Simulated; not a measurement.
**NaNdS2: spectral function in the small cell's zone**

How much of the parent's band structure survives the superstructure in NaNdS2? Spin–orbit coupling is left out of the bands unless a step names it.

Program: an electronic-structure code. Level of theory: DFT, LDA+U, plane-wave PAW, default files, scalar-relativistic. Results are calculated unless marked as measured.

In doubt: a part-filled 4f shell, where there is one, can sit in one of many states, so energies may not be the lowest and differences between runs may mislead; derivatives with an open 4f shell can jump between states, which bears on forces and vibrations.

### Step 1. The starting structure

Symmetry: R-3m, No. 166, trigonal system. The conventional cell has a = 4.122 Å, b = 4.122 Å, c = 19.847 Å, α = 90.00°, β = 90.00°, γ = 120.00°. Nearest to Nd lie 6 S at 2.85 Å. S has 3 Nd at 2.85 Å and 3 Na at 2.95 Å nearest. Na has 6 S at 2.95 Å nearest. Farther neighbours and most contacts between anions are not listed.

Coordinates:

```cif
data_structure
_symmetry_space_group_name_H-M 'P 1'
_symmetry_Int_Tables_number 1
_cell_length_a 7.0307
_cell_length_b 7.0307
_cell_length_c 7.0307
_cell_angle_alpha 34.092
_cell_angle_beta 34.092
_cell_angle_gamma 34.092
_cell_volume 97.35
loop_
_atom_site_label
_atom_site_type_symbol
_atom_site_fract_x
_atom_site_fract_y
_atom_site_fract_z
_atom_site_occupancy
Nd1 Nd 0.00000 0.00000 0.00000 1
S2 S 0.25463 0.25463 0.25463 1
S3 S 0.74537 0.74537 0.74537 1
Na4 Na 0.50000 0.50000 0.50000 1
```

### Step 2. Effective bands

The supercell folds the bands of 2 small cells together. Projecting each state on the small cell's wave vectors undoes that and gives the initial-state part of what angle-resolved photoemission maps, without matrix elements.

File input.yaml:

```yaml
crystal:
  lattice:
    - [2.0609945382, 1.1899157514, 6.61564227]
    - [-2.0609945382, 1.1899157514, 6.61564227]
    - [0.0, -2.3798315028, 6.61564227]
  atoms:
    - { symbol: Nd, position: [0.0, 0.0, 0.0], spin: 3.0 }
    - { symbol: S, position: [0.25462905, 0.25462905, 0.25462905] }
    - { symbol: S, position: [0.74537095, 0.74537095, 0.74537095] }
    - { symbol: Na, position: [0.5, 0.5, 0.5] }
magnetization:
  spin_polarized: true
kpoints:
  mp_grid: { grid: [8, 8, 8] }
  band_path:
    path:
      - [[0.0, 0.0, 0.0], [0.5, 0.5, 0.5], [0.811766, 0.188234, 0.5]]
      - [[0.5, -0.188234, 0.188234], [0.5, 0.0, 0.0], [0.0, 0.0, 0.0], [0.344117, -0.344117, 0.0]]
      - [[0.655883, 0.0, 0.344117], [0.5, 0.0, 0.5], [0.0, 0.0, 0.0]]
    npoints: 7
scf:
  occupations: { method: fermi_dirac, width: 0.02 }
  n_extra_bands: 10
hamiltonian:
  xc: lda
  pseudopotentials: { kind: paw }
  hubbard: [{ species: Nd, l: f, u_eff: 6 }]
output:
  forces: true
  stress: true
  dos:
    projected: true
    de: 0.05
    e_range: [-30, 12]
    nscf_kmesh: { grid: [10, 10, 10] }
  fatbands: true
  eigenstates:
    kpoints:
      - [0.0, 0.0, 0.0]
      - [-0.04069658, -0.04118025, -0.08284417]
      - [-0.08139317, -0.0823605, -0.16568833]
      - [-0.12208975, -0.12354075, -0.2485325]
      - [-0.16278633, -0.164721, -0.33137667]
      - [-0.20348292, -0.20590125, -0.41422083]
      # [... 46 more points ...]
      - [0.43117633, 0.341083, -0.07459467]
      - [0.47140867, 0.42346, -0.03436233]
    e_range: [-7.0, 6.0]
    unfold: { supercell_matrix: [[1, 1, -2], [1, 0, -2], [0, 1, -2]] }
```

Run with:

```sh
$ dft run input.yaml --threads 4 --pin off --max-ram 10240MiB --backend cpu --events-out ev --progress --plain --runs-dir out
```

Numbers of over 12 decimals in the logs are rounded to 6 here.

Output:

```text
basis.fft_grid_basis auto: the FFT boxes are laid along the combinations [[1, 0, -1], [0, 1, -1], [0, 0, 1]] of the cell's own vectors, 4.122, 4.122 and 7.031 Å long. The dense box has 30×30×48 points. Along the cell's own vectors, as sized, it would have 48×48×48, 2.56 times as many. Of the 12 symmetry operations that the crystal satisfies within crystal.symmetry.tolerance (time reversal apart; of a slab, those that [...]
Nd: projections on atomic orbitals take those of the free atom [Kr 4d10] 4f4 5s2 5p6 5d0 6s2, of charge +0.00 (hamiltonian.pseudopotentials.projection_atoms); the dataset's partial waves leave at most 1.1e-3 of an orbital's norm unspanned inside its sphere
S: projections on atomic orbitals take those of the free atom [Ne] 3s2 3p4, of charge +0.00 (hamiltonian.pseudopotentials.projection_atoms); the dataset's partial waves leave at most 1.6e-7 of an orbital's norm unspanned inside its sphere
Na: projections on atomic orbitals take those of the free atom [He] 2s2 2p6 3s1, of charge +0.00 (hamiltonian.pseudopotentials.projection_atoms); the dataset's partial waves leave at most 1.8e-8 of an orbital's norm unspanned inside its sphere
scf.n_extra_bands = 10 over 18 filled bands (N_el = 35.0): the run solves 28 bands
Engine: dft, x86_64-unknown-linux-gnu
Pseudopotentials: kind: paw
Pseudopotential: Nd, paw, valence charge 14, recommended cutoff 420 eV (normal), Nd.paw
Pseudopotential: S, paw, valence charge 6, recommended cutoff 420 eV (normal), S.paw
Pseudopotential: Na, paw, valence charge 9, recommended cutoff 420 eV (normal), Na.paw
Functional definition: SPW92
  exchange = slater_x
  correlation = pw_c
Crystal: 4 atoms, lattice volume = 97.346 Å³
Basis set: ecut = 420 eV, 1889 PW (Γ), FFT grids on a1−a3, a2−a3, a3
Bands: 31, of which v1, the nominal top of the filled ones, is band 18 counted from 1 (17 counted from 0)
Symmetry: 12 space group operations
Space group: R-3m (ITA 166), of the structure as read, at distance tolerance 4.6e-5 Å
Magnetic group: BNS 166.97 (UNI 1327), of the structure as read, at distance tolerance 4.6e-5 Å
k-points: 65 of 512
Non-local potential: Nd, projectors of the file, l = 0: 3, l = 1: 2, l = 2: 2, l = 3: 3
Non-local potential: S, projectors of the file, l = 0: 2, l = 1: 2, l = 2: 2
Non-local potential: Na, projectors of the file, l = 0: 3, l = 1: 2, l = 2: 1
PAW form: soft (Blöchl's): semilocal exchange-correlation on the pseudo side does not see the compensation charge
PAW frozen core: Nd, regenerated for the run's functional, and the local potential with it (the file was generated under x = pbe(κ = 0.804, μ = 0.219515), c = pbe(β = 0.066725))
PAW frozen core: S, regenerated for the run's functional, and the local potential with it (the file was generated under x = pbe(κ = 0.804, μ = 0.219515), c = pbe(β = 0.066725))
PAW frozen core: Na, regenerated for the run's functional, and the local potential with it (the file was generated under x = pbe(κ = 0.804, μ = 0.219515), c = pbe(β = 0.066725))
PAW one-centre angular grid: Nd, 590 points (default); XC on 64 Gauss nodes
PAW one-centre angular grid: S, 110 points (default); XC on 64 Gauss nodes
PAW one-centre angular grid: Na, 110 points (default); XC on 64 Gauss nodes
Initial density: superposition of atomic densities (chi_scale 0.1, normalization cell, long waves kept (reshape's long-wave potential 0.01 eV rms))
Initial wavefunctions: pseudopotential atomic-orbital guess
Functional: x = slater, c = lda
SCF iter   1: F=—  HF=-10355.654340 eV  |F-HF|=—  |Δ(HF+E_count)|=         —  Δρ=3.41e-2 (↑3.06e-2 ↓3.41e-2)  dr2=1.91e0  dr2_m=7.13e-1  M=3.000 μB ∫|m|=3.060 μB  β_m=0.30  ethr=3.10e-3  ⟨swp⟩=6.0  Hψ=17210  notcnv=0  defer=10
preconditioner: auto → Resta (q_TF=auto, 2.301 Å⁻¹)  ε∞=4.5  [insulator: Δε(μ)=1.469 eV  Ē_g=8.807 eV  σ=0.020 eV  W_gap=1.00  n_scr=22 (ndim 8)  ℏωp=16.4 eV  f_vac=0.000  D(μ)=0.00/eV (n_scr^D=0)  ε∞_Penn≈4.5]
spin=Collinear: Resta preconditioning applied to the charge; magnetization (m = ρ↑ − ρ↓) channel mixes plain (no charge-response kernel on spin).
SCF iter   2: F=—  HF=-10355.469101 eV  |F-HF|=—  |Δ(HF+E_count)|=   1.85e-1  Δρ=2.37e-2 (↑2.06e-2 ↓2.37e-2)  dr2=6.11e-1  dr2_m=3.53e-1  M=3.000 μB ∫|m|=3.066 μB  β_m=0.55  ethr=3.10e-3  ⟨swp⟩=2.4  Hψ=6362  notcnv=0  defer=2
SCF iter   3: F=—  HF=-10355.467431 eV  |F-HF|=—  |Δ(HF+E_count)|=   1.67e-3  Δρ=5.03e-3 (↑4.39e-3 ↓5.03e-3)  dr2=3.15e-2  dr2_m=1.37e-2  M=3.000 μB ∫|m|=3.088 μB  β_m=0.63  ethr=1.75e-3  ⟨swp⟩=3.4  Hψ=7970  notcnv=0
SCF iter   4: F=—  HF=-10355.487641 eV  |F-HF|=—  |Δ(HF+E_count)|=   2.02e-2  Δρ=1.02e-3 (↑1.02e-3 ↓8.95e-4)  dr2=3.25e-3  dr2_m=2.47e-4  M=3.000 μB ∫|m|=3.120 μB  β_m=0.80  ethr=9.01e-5  ⟨swp⟩=3.3  Hψ=6615  notcnv=0  defer=1
SCF iter   5: F=—  HF=-10355.490874 eV  |F-HF|=—  |Δ(HF+E_count)|=   3.23e-3  Δρ=3.61e-4 (↑3.61e-4 ↓3.16e-4)  dr2=3.65e-4  dr2_m=2.41e-5  M=3.000 μB ∫|m|=3.138 μB  β_m=0.89  ethr=9.28e-6  ⟨swp⟩=2.9  Hψ=7793  notcnv=0
SCF iter   6: F=—  HF=-10355.491198 eV  |F-HF|=—  |Δ(HF+E_count)|=   3.24e-4  Δρ=1.17e-4 (↑9.33e-5 ↓1.17e-4)  dr2=1.81e-5  dr2_m=3.40e-6  M=3.000 μB ∫|m|=3.141 μB  β_m=0.86  ethr=1.04e-6  ⟨swp⟩=2.0  Hψ=7170  notcnv=0
Bands: 28, of which v1, the nominal top of the filled ones, is band 18 counted from 1 (17 counted from 0)
Symmetry: 6 space group operations
k-points: 90 of 512
Initial density: handed on by an earlier stage of this run
SCF iter   1: F=—  HF=-10355.525617 eV  |F-HF|=—  |Δ(HF+E_count)|=         —  Δρ=1.93e-2 (↑1.93e-2 ↓1.96e-4)  dr2=4.36e-2  dr2_m=8.29e-2  M=3.000 μB ∫|m|=3.163 μB  ethr=2.86e-6  ⟨swp⟩=8.8  Hψ=30801  notcnv=0  defer=196
iteration 1: the SCF starts in the orbital order of the open f shells that the search before it chose, by its bands or by converging an SCF in each of two, with that order's moments; no other order was found more than 0.2 meV higher (one found slightly lower counts as degenerate)
preconditioner: auto → Resta (q_TF=auto, 2.301 Å⁻¹)  ε∞=3.9  [insulator: Δε(μ)=1.638 eV  Ē_g=11.073 eV  σ=0.020 eV  W_gap=1.00  n_scr=22 (ndim 8)  ℏωp=18.8 eV  f_vac=0.000  D(μ)=0.00/eV (n_scr^D=0)  ε∞_Penn≈3.9]
spin=Collinear: Resta preconditioning applied to the charge; magnetization (m = ρ↑ − ρ↓) channel mixes plain (no charge-response kernel on spin).
SCF iter   2: F=—  HF=-10355.529829 eV  |F-HF|=—  |Δ(HF+E_count)|=   4.21e-3  Δρ=1.01e-3 (↑1.01e-3 ↓7.95e-4)  dr2=1.03e-2  dr2_m=4.43e-5  M=3.000 μB ∫|m|=3.153 μB  β_m=0.30  ethr=2.86e-6  ⟨swp⟩=4.2  Hψ=14145  notcnv=0
SCF iter   3: F=—  HF=-10355.527724 eV  |F-HF|=—  |Δ(HF+E_count)|=   2.11e-3  Δρ=4.44e-4 (↑4.44e-4 ↓3.90e-4)  dr2=2.37e-3  dr2_m=1.39e-5  M=3.000 μB ∫|m|=3.155 μB  β_m=0.42  ethr=2.86e-6  ⟨swp⟩=2.3  Hψ=9764  notcnv=0
SCF iter   4: F=—  HF=-10355.527168 eV  |F-HF|=—  |Δ(HF+E_count)|=   5.56e-4  Δρ=1.16e-4 (↑9.45e-5 ↓1.16e-4)  dr2=4.28e-5  dr2_m=4.12e-6  M=3.000 μB ∫|m|=3.156 μB  β_m=0.63  ethr=2.86e-6  ⟨swp⟩=2.3  Hψ=9111  notcnv=0
SCF iter   5: F=—  HF=-10355.527152 eV  |F-HF|=—  |Δ(HF+E_count)|=         —  Δρ=3.16e-5 (↑3.16e-5 ↓1.71e-5)  dr2=1.31e-6  dr2_m=2.47e-7  M=3.000 μB ∫|m|=3.156 μB  β_m=0.63  ethr=1.22e-7  ⟨swp⟩=2.0  Hψ=7686  notcnv=0
Mixer restart at iter 5: flushing history
SCF iter   6: F=—  HF=-10355.527153 eV  |F-HF|=—  |Δ(HF+E_count)|=   9.47e-7  Δρ=2.44e-5 (↑2.44e-5 ↓9.02e-6)  dr2=4.99e-7  dr2_m=1.29e-7  M=3.000 μB ∫|m|=3.156 μB  β_m=0.51  ethr=3.73e-9  ⟨swp⟩=2.0  Hψ=6222  notcnv=0
SCF iter   7: F=-10355.527154 eV  HF=-10355.527154 eV  |F-HF|=2.72e-8  |Δ(HF+E_count)|=   9.92e-7  Δρ=6.53e-6 (↑6.53e-6 ↓3.63e-6)  dr2=7.16e-8  dr2_m=4.58e-9  M=3.000 μB ∫|m|=3.156 μB  ethr=2.86e-10  ⟨swp⟩=3.9  Hψ=19606  notcnv=0
SCF 1 converged in 7 iterations: F = -10355.527154 eV  dr2 = 7.16e-8
  greatest PAW one-centre occupation: 0.999 electrons in one spin orbital (limit 2), on the Na atom at site 3 (counted from 0), in its partial waves of l = 0
NSCF: frozen V_eff on 52 k-points
NSCF: frozen V_eff on 172 k-points
[...]
SCF converged after 13 iterations (6 of them in the search for the orbital order of the open f shells)
Magnetization: 3.0000 μB (19.0000 up, 16.0000 down)
Absolute magnetization: 3.1563 μB (∫|ρ↑−ρ↓|, with the PAW one-centre terms)
Spin contamination: 0.0076 ħ² per cell (⟨S²⟩ above its minimum at these occupations)
Per-site moments (μB) at R_I (Å): [(2.980267, 1.174254), (-0.031405, 1.174254), (-0.031405, 1.174254), (-0.00208528, 1.217494)]
Free energy (F): -10355.527154 eV
Harris-Foulkes:  -10355.527154 eV  (|F-HF|=2.72e-8)
Internal energy: -10355.527154 eV  (E = F + TS)
E sigma→0 (E₀):  -10355.527154 eV
Fermi energy:    6.739533 eV
--- Per-component energies (eV) ---
  E_band       = -279.750616
  E_kinetic    = 699.682434
  E_local      = -2396.032459  (includes V_loc(G=0)·N_el)
  E_nonlocal   = 217.820305
  E_hartree    = 877.630053
  E_xc         = -457.182267
  E_vxc        = -471.922567  (∫ρ·V_xc dr)
  E_hubbard    = 0.473122  (on-site DFT+U / exact-exchange correction)
  E_vhub       = -8.426032  (the Hubbard potential's part of the band-sum identity)
  E_paw        = -6994.856118  (= ΣΔE_a)
  E_vpaw       = -76.124705  (= ΣTr[D̂ρ^β])
  E_aug_tail   = -0.000021  (compensation charges beyond the density's cutoff)
  E_ewald      = -2304.220898
  E_core_change = 1.158695  (= ΣΔE_core)
  E_smearing   = -0.000000  (= −TS)
  E_closure    = -0.000000  (closes the sum)
  Σ components = -10355.527154   (vs F -10355.527154, Δ=0.00e0)
--- Forces (eV/Å), atoms counted from 1 ---
  atom   1  Nd     0.00000000     0.00000000    -0.00000000
  atom   2  S     -0.00000000    -0.00000000     0.35870333
  atom   3  S      0.00000000     0.00000000    -0.35870333
  atom   4  Na     0.00000000     0.00000000     0.00000000
  max |Σ_I F_I| component: 5.55e-17 eV/Å
--- Stress (GPa, compression-positive) ---
       -3.932811       0.000003      -0.000000
       -0.000003      -3.932811       0.000000
       -0.000000      -0.000000      -3.539430
  P = ⅓ Tr σ = -3.8017 GPa (-38.017 kbar)
--- Band table (eV; the first three rows and the last of 180) ---
  k-point 0 ↑: bands = [... 14 lower, 4.1013, 4.1013, 5.6353, 5.7256, 5.7256, 8.2878, 8.3337, 8.3337, ... 6 higher]
  k-point 1 ↑: bands = [... 14 lower, 4.0026, 4.1757, 5.1672, 5.5766, 5.6563, 8.2145, 8.2605, 8.2749, ... 6 higher]
  k-point 2 ↑: bands = [... 14 lower, 4.0072, 4.1851, 4.2751, 5.3620, 5.4631, 8.1300, 8.1753, 8.2335, ... 6 higher]
  k-point 89 ↓: bands = [... 14 lower, 5.5688, 5.5688, 9.3295, 9.3295, 9.4058, 9.7783, 9.8959, 9.9041, ... 6 higher]
Occupation matrices written to <dir>
```

Elapsed: 19 s, on 4 threads of Intel Xeon Platinum 8559C (Emerald Rapids), shared host; peak memory 0.97 GiB.

In the SCF lines HF is the Harris–Foulkes energy and dr2 the Hartree energy of the density residual, in eV; the loop may stop once dr2 is under the threshold and the program's other checks hold. Hψ counts applications of the Hamiltonian.

This step gave:

```yaml
free_energy: -10355.5272 eV
fermi_energy: 6.740 eV
magnetization: 3 μB
absolute_magnetization: 3.156 μB
site_moments: 2.980, -0.03141, -0.03141, -0.002085 μB
symmetry_operations: 6
pressure: -3.802 GPa
gap_on_the_k_mesh: 2.010 eV
zero_of_energy: valence-band maximum
share_of_occupied_states_in_no_projected_shell: 0.0032 of the occupied states in the window
gap_on_the_path: 2.010 eV
least_direct_gap_on_the_path: 2.422 eV
valence_top_on_path: 0 eV
```

A(k,E), total, spin up over k along the path and E. Zero: valence-band maximum.

Ten even steps from '0' (0.04 eV⁻¹) to '9' (3.11 eV⁻¹), each cell a mean:
```
011132221342113100312433222222
134521002124421312233101222210
654100000001244466430000013100
652100002100124666310000122200
766543344444445676543333433443
566888787766666656667666666677
111123321111111111111111111123
000000000000000000000000000000
000000000000000000000000000000
310000000000000132100000000000
985332221100124799631000000012
244566653211244423333111221256
012222233224432100222444345532
112211336655432111243443347643
001233222332231000022111232222
000111000123210000012212310000
000000000001100000001343100000
443333333333334444333343333333
333333344433333333333334444443
000000000000000000000000000000
000000000000000000000000000000
000000000000000000000000000000
```
Columns: k along the path (Å⁻¹) from 0 to 4.86 (not evenly spaced); rows upwards: E (eV) from -5.69 to 5.01.

A(k,E), total, spin dn over k along the path and E. Zero: valence-band maximum.

Values in eV⁻¹, 12 rows by 16 columns, each cell a mean:
```
2.87 3.07 2.40 2.07 2.22 2.30 2.91 3.03 2.91 3.02 2.78 2.26 2.25 2.48 2.45 2.10
2.97 1.91 1.44 1.36 1.55 1.48 1.63 2.10 2.92 2.76 1.71 1.43 1.42 1.70 1.76 1.37
0.43 0.66 0.65 0.43 0.64 0.47 0.39 0.40 0.41 0.44 0.48 0.27 0.31 0.31 0.41 0.54
0.14 0.13 0.31 0.52 0.14 0.10 0.10 0.11 0.14 0.14 0.11 0.18 0.15 0.09 0.10 0.40
0.21 0.13 0.12 0.12 0.09 0.07 0.07 0.11 0.20 0.20 0.11 0.07 0.07 0.07 0.07 0.11
1.99 1.00 0.53 0.43 0.32 0.21 0.24 0.73 1.90 1.79 0.70 0.17 0.15 0.14 0.15 0.36
0.69 1.17 1.50 1.61 1.07 0.77 1.01 1.22 0.75 0.85 0.89 1.02 1.02 1.07 1.08 1.57
0.31 0.76 0.74 0.94 1.52 1.46 1.14 0.92 0.34 0.35 1.10 0.93 0.96 1.35 1.68 1.06
0.12 0.22 0.38 0.19 0.24 0.64 0.68 0.26 0.13 0.13 0.42 0.74 0.77 0.54 0.23 0.18
0.05 0.05 0.06 0.06 0.06 0.08 0.08 0.05 0.05 0.05 0.06 0.25 0.22 0.08 0.06 0.06
0.02 0.02 0.03 0.03 0.03 0.03 0.03 0.02 0.02 0.02 0.03 0.04 0.04 0.03 0.03 0.03
0.01 0.02 0.02 0.02 0.02 0.02 0.02 0.02 0.01 0.01 0.02 0.02 0.02 0.02 0.02 0.02
```
Columns: k along the path (Å⁻¹) from 0 to 4.86 (not evenly spaced); rows upwards: E (eV) from -5.69 to 5.01.

The electronic bands at the labelled points (eV, zero at the valence-band maximum; # counts the bands kept):

| point | up #8 | up #9 | up #10 | up #11 | down #5 | down #6 | down #7 | down #8 |
| --- | --- | --- | --- | --- | --- | --- | --- | --- |
| Γ | -1.62 | -0.09 | 0.00 | 0.00 | -1.55 | -0.05 | -0.03 | -0.03 |
| 0.57 of the way | -1.58 | -0.79 | -0.07 | -0.07 | -1.51 | -0.77 | -0.11 | -0.11 |
| T | -1.56 | -1.43 | -0.12 | -0.12 | -1.48 | -1.43 | -0.16 | -0.16 |
| 0.43 of the way | -1.44 | -0.90 | -0.68 | -0.38 | -1.43 | -0.88 | -0.69 | -0.35 |
| H2 | -1.73 | -1.43 | -0.93 | -0.58 | -1.73 | -1.42 | -0.93 | -0.55 |
| jump to H0 | -1.73 | -1.43 | -0.93 | -0.58 | -1.73 | -1.42 | -0.93 | -0.55 |
| 0.43 of the way | -1.58 | -1.10 | -1.01 | -0.87 | -1.54 | -1.14 | -1.01 | -0.85 |
| L | -1.66 | -1.54 | -0.66 | -0.31 | -1.64 | -1.49 | -0.68 | -0.40 |
| 0.57 of the way | -1.47 | -1.27 | -0.31 | -0.17 | -1.44 | -1.27 | -0.32 | -0.16 |
| Γ | -1.62 | -0.09 | 0.00 | 0.00 | -1.55 | -0.05 | -0.03 | -0.03 |
| 0.57 of the way | -1.74 | -1.21 | -0.92 | -0.55 | -1.67 | -1.23 | -0.90 | -0.54 |
| S0 | -1.84 | -1.34 | -1.01 | -0.61 | -1.79 | -1.34 | -1.02 | -0.58 |
| jump to S2 | -1.84 | -1.34 | -1.01 | -0.61 | -1.79 | -1.34 | -1.02 | -0.58 |
| 0.43 of the way | -1.47 | -1.22 | -1.02 | -0.41 | -1.46 | -1.28 | -0.99 | -0.42 |
| F | -1.42 | -1.12 | -0.56 | -0.41 | -1.36 | -1.07 | -0.58 | -0.55 |
| 0.43 of the way | -1.55 | -1.40 | -0.43 | -0.30 | -1.54 | -1.37 | -0.45 | -0.29 |
| Γ | -1.62 | -0.09 | 0.00 | 0.00 | -1.55 | -0.05 | -0.03 | -0.03 |

Of the projections kept (Nd s, Nd d, Nd f, S s, S p, Na s, not projected), the largest for each band there; the rest of the weight can lie on other orbitals:

| point | up #8 | up #9 | up #10 | up #11 | down #5 | down #6 | down #7 | down #8 |
| --- | --- | --- | --- | --- | --- | --- | --- | --- |
| Γ | S p 0.65 | S p 0.87 | S p 0.90 | S p 0.90 | S p 0.68 | S p 0.92 | S p 0.93 | S p 0.93 |
| T | S p 0.64 | S p 0.73 | S p 0.90 | S p 0.90 | S p 0.67 | S p 0.75 | S p 0.94 | S p 0.94 |
| H2 | S p 0.74 | S p 0.86 | S p 0.83 | S p 0.90 | S p 0.76 | S p 0.87 | S p 0.84 | S p 0.92 |
| H0 | S p 0.74 | S p 0.86 | S p 0.83 | S p 0.90 | S p 0.76 | S p 0.87 | S p 0.84 | S p 0.92 |
| L | S p 0.83 | S p 0.70 | S p 0.93 | S p 0.94 | S p 0.83 | S p 0.72 | S p 0.94 | S p 0.95 |
| Γ | S p 0.65 | S p 0.87 | S p 0.90 | S p 0.90 | S p 0.68 | S p 0.92 | S p 0.93 | S p 0.93 |

Peaks of A(k,E) at the labelled points: for each region the eleven nearest the zero at most, each over 6 % of that point's highest, and the highest may be left out; weight and spread sum the levels within three half widths or 0.3 eV, so near peaks share levels. Peaks of the spectral function, the first 40 of 41 rows:

| point | weight on | E (eV) | A (1/eV) | weight near the peak | rms spread of levels (eV) |
| --- | --- | --- | --- | --- | --- |
| Γ | total | -3.75 | 2.361 | 1.506 | 0.041 |
| Γ | total | -1.59 | 0.858 | 0.428 | 0.037 |
| Γ | total | -0.03 | 8.752 | 5.579 | 0.031 |
| Γ | total | 2.61 | 3.832 | 3.433 | 0.289 |
| Γ | total | 3.23 | 3.754 | 5.249 | 0.245 |
| Γ | total | 3.77 | 6.088 | 7.891 | 0.348 |
| Γ | total | 4.13 | 5.568 | 7.514 | 0.368 |
| Γ | total | 4.73 | 3.128 | 3.629 | 0.278 |
| X | total | -3.79 | 2.368 | 1.523 | 0.049 |
| X | total | -3.01 | 0.479 | 0.129 | 0.027 |
| X | total | -1.71 | 3.214 | 2.14 | 0.159 |
| X | total | -0.55 | 5.639 | 3.961 | 0.148 |
| X | total | 2.39 | 3.617 | 3.523 | 0.212 |
| X | total | 4.09 | 3.157 | 2.948 | 0.271 |
| X | total | 4.67 | 3.002 | 3.379 | 0.355 |
| U | total | -3.83 | 2.378 | 1.503 | 0.041 |
| U | total | -1.71 | 4.985 | 4.264 | 0.161 |
| U | total | -0.49 | 2.467 | 1.629 | 0.193 |
| U | total | 2.41 | 2.907 | 2.012 | 0.122 |
| U | total | 3.29 | 2.824 | 1.899 | 0.248 |
| U | total | 4.41 | 3.591 | 4.924 | 0.359 |
| K | total | -3.79 | 2.397 | 1.512 | 0.041 |
| K | total | -2.41 | 1.208 | 1.675 | 0.256 |
| K | total | -1.51 | 4.965 | 4.037 | 0.166 |
| K | total | -0.41 | 1.938 | 1.517 | 0.16 |
| K | total | 2.51 | 3.421 | 3.087 | 0.176 |
| K | total | 4.07 | 3.218 | 2.984 | 0.272 |
| K | total | 4.73 | 3.622 | 3.365 | 0.314 |
| L | total | -3.79 | 2.447 | 1.477 | 0.048 |
| L | total | -2.99 | 3.157 | 1.871 | 0.027 |
| L | total | -1.35 | 4.023 | 3.752 | 0.171 |
| L | total | -1.15 | 3.97 | 3.871 | 0.215 |
| L | total | 2.45 | 2.962 | 2.477 | 0.184 |
| L | total | 4.09 | 3.267 | 3.052 | 0.273 |
| L | total | 4.69 | 3.217 | 3.62 | 0.358 |
| W | total | -3.81 | 2.387 | 1.508 | 0.04 |
| W | total | -1.43 | 6.421 | 5.804 | 0.246 |
| W | total | 2.41 | 2.846 | 2.001 | 0.118 |
| W | total | 3.75 | 3.904 | 3.711 | 0.196 |
| W | total | 4.03 | 3.972 | 4.226 | 0.238 |

Edge weights, by row:

| state (among the solved points) | E (eV) | k1 | k2 | k3 | weight |
| --- | --- | --- | --- | --- | --- |
| valence top | 0 | 0 | 0 | 0 | 0.938 |
| valence top | 0 | 0 | 0 | 0.5 | 0.062 |
| conduction bottom | 2.011 | 0.5029 | 0.5057 | 0.9971 | 0.748 |
| conduction bottom | 2.011 | 0.5029 | 0.5057 | 0.4971 | 0.252 |

(Part 1 of 2 ends here.)

[Logs are printed without paths, hosts, clocks, repeated set-up lines and the standing remarks that a program may print on its own settings, such as how far it seeks lower states.]

[Hosts, paths, dates, database ids (printed as entryN), source tags and the programs' standing remarks are cut or masked in the printed files.]

[Maps of the electrostatic potential energy from the program leave out the sawtooth potential of an applied field or a dipole correction, so their vacuum need not be flat; work functions include it.]
